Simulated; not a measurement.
Computed results, one entry a study. Some values are withheld and marked by numbers in brackets.

## The (001) face of hcp Ti (6-atom slab): surface electronic structure

The cell holds 6 atoms: 6 Ti. Cell: a = 2.950 Å, b = 2.950 Å, c = 25.700 Å, α = 90.0°, β = 90.0°, γ = 120.0°. It derives from Ti. How the cell was made: stoichiometric; both faces alike.; then relaxed. Regions: L1, 1 atom (1 Ti); L2, 1 atom (1 Ti); L3, 1 atom (1 Ti); mid, 1 atom (1 Ti); rest, 2 atoms (2 Ti). Vacuum lies along c.

```xyz
6
Lattice="2.9500 0.0000 0.0000 -1.4750 2.5548 0.0000 0.0000 0.0000 25.7000" Properties=species:S:1:pos:R:3
Ti    0.0000    1.7032   18.4427
Ti    1.4750    0.8516   16.3278
Ti    0.0000    1.7032   14.0200
Ti    1.4750    0.8516   11.6800
Ti    0.0000    1.7032    9.3722
Ti    1.4750    0.8516    7.2573
```

```
method                                                                        : DFT, PBEsol, plane-wave PAW, default files, scalar-relativistic
program                                                                       : unnamed code
settings of one run                                                           : cutoff 420 eV, 18×18×1 k-mesh, Fermi-Dirac occupations, smearing width 0.05 eV, photon energies (21.2, 100, 150, 1486.7, 5414.7) eV, gaussian fwhm 0.15 eV, lorentzian fwhm at zero 0.2 eV, lorentzian slope 0.03 eV per eV, sample temperature 300 K, light linear, analyser angle 30 deg from the beam (unpolarised) or the polarisation (linear), emission gaussian fwhm 0.8 eV, emission angle 60 deg from the normal, DOS method Gaussian, spectral half width 0.1 eV, supercell matrix ([1, 0, 0], [0, 1, 0], [0, 0, 1]), primitive lattice ([2.95, 0.0, 0.0], [-1.475, 2.554775, 0.0], [0.0, 0.0, 25.7]) Å, paw
cost                                                                          : 2 runs, 21 s in all on 4 threads of Intel Xeon Platinum 8259CL at 2.50GHz (Skylake/Cascade Lake), shared host (the runs of this entry)
notes                                                                         : The program’s warnings: xc potential rough in thin density.
work function                                                                 : [1]
states held at the top                                                        : 0.12 eV at K (49 % on each face); 0.12 eV at K (49 % on each face); -1.65 eV at K (48 % on each face)
Ti 3d centre of the filled part above −10 eV, from the plotted curve, layer 1 : -1.17 eV
Ti 3d centre of the filled part above −10 eV, from the plotted curve, layer 3 : -1.34 eV
Ti 3d centre of the filled part above −10 eV, from the plotted curve, middle  : -1.34 eV
```

### The (001) face of hcp Y (6-atom slab): surface electronic structure

The cell holds 6 atoms: 6 Y. Its edges and angles: a = 3.647 Å, b = 3.647 Å, c = 30.326 Å, α = 90.0°, β = 90.0°, γ = 120.0°. It derives from Y. How the cell was made: stoichiometric; both faces alike.; then relaxed. Regions: L1, 1 atom (1 Y); L2, 1 atom (1 Y); L3, 1 atom (1 Y); rest, 3 atoms (3 Y). Vacuum lies along c.

```
method                                                                       : DFT, PBEsol, plane-wave PAW, default files, scalar-relativistic
program                                                                      : unnamed code
settings of one run                                                          : cutoff 420 eV, 12×12×1 k-mesh, Fermi-Dirac occupations, smearing width 0.05 eV, photon energies (21.2, 100, 1253.6, 1486.7, 9251.7) eV, gaussian fwhm 0.15 eV, lorentzian fwhm at zero 0.05 eV, sample temperature 300 K, light unpolarised, analyser angle 54.7 deg from the beam (unpolarised) or the polarisation (linear), emission gaussian fwhm 0.2 eV, emission angle 60 deg from the normal, DOS method Gaussian, spectral half width 0.1 eV, supercell matrix ([1, 0, 0], [0, 1, 0], [0, 0, 1]), primitive lattice ([3.6474, 0.0, 0.0], [-1.8237, 3.158741, 0.0], [0.0, 0.0, 30.3265]) Å, paw
cost                                                                         : 2 runs, 29 s in all on 4 threads of Intel Xeon Platinum 8259CL at 2.50GHz (Skylake/Cascade Lake), shared host (the runs of this entry)
notes                                                                        : The program’s warnings: gradients without spin orbit and xc potential rough in thin density. At 1486.7 eV the valence spectrum has its highest listed peaks within 13 eV at 0.2 eV (Y 4d) and 1.1 eV (Y 4d), and the deeper Y 4p line at 22.3 eV is higher still (without the spin–orbit splitting that a measurement shows).
work function                                                                : [2]
Y 4d centre of the filled part above −10 eV, from the plotted curve, layer 1 : -0.70 eV
Y 4d centre of the filled part above −10 eV, from the plotted curve, layer 3 : -0.82 eV
```

**Question.** What are the withheld values?

[1] work function (Ti): 4.44 eV. The Fermi level of the (001) face of hcp Ti (6-atom slab) lies 4.44 eV below the vacuum.
[2] work function (Y): 3.32 eV. The Fermi level of the (001) face of hcp Y (6-atom slab) lies 3.32 eV below the vacuum.

[Logs are printed without paths, hosts, clocks, repeated set-up lines and the standing remarks that a program may print on its own settings, such as how far it seeks lower states.]

[Hosts, paths, dates, database ids (printed as entryN), source tags and the programs' standing remarks are cut or masked in the printed files.]

[Maps of the electrostatic potential energy from the program leave out the sawtooth potential of an applied field or a dipole correction, so their vacuum need not be flat; work functions include it.]
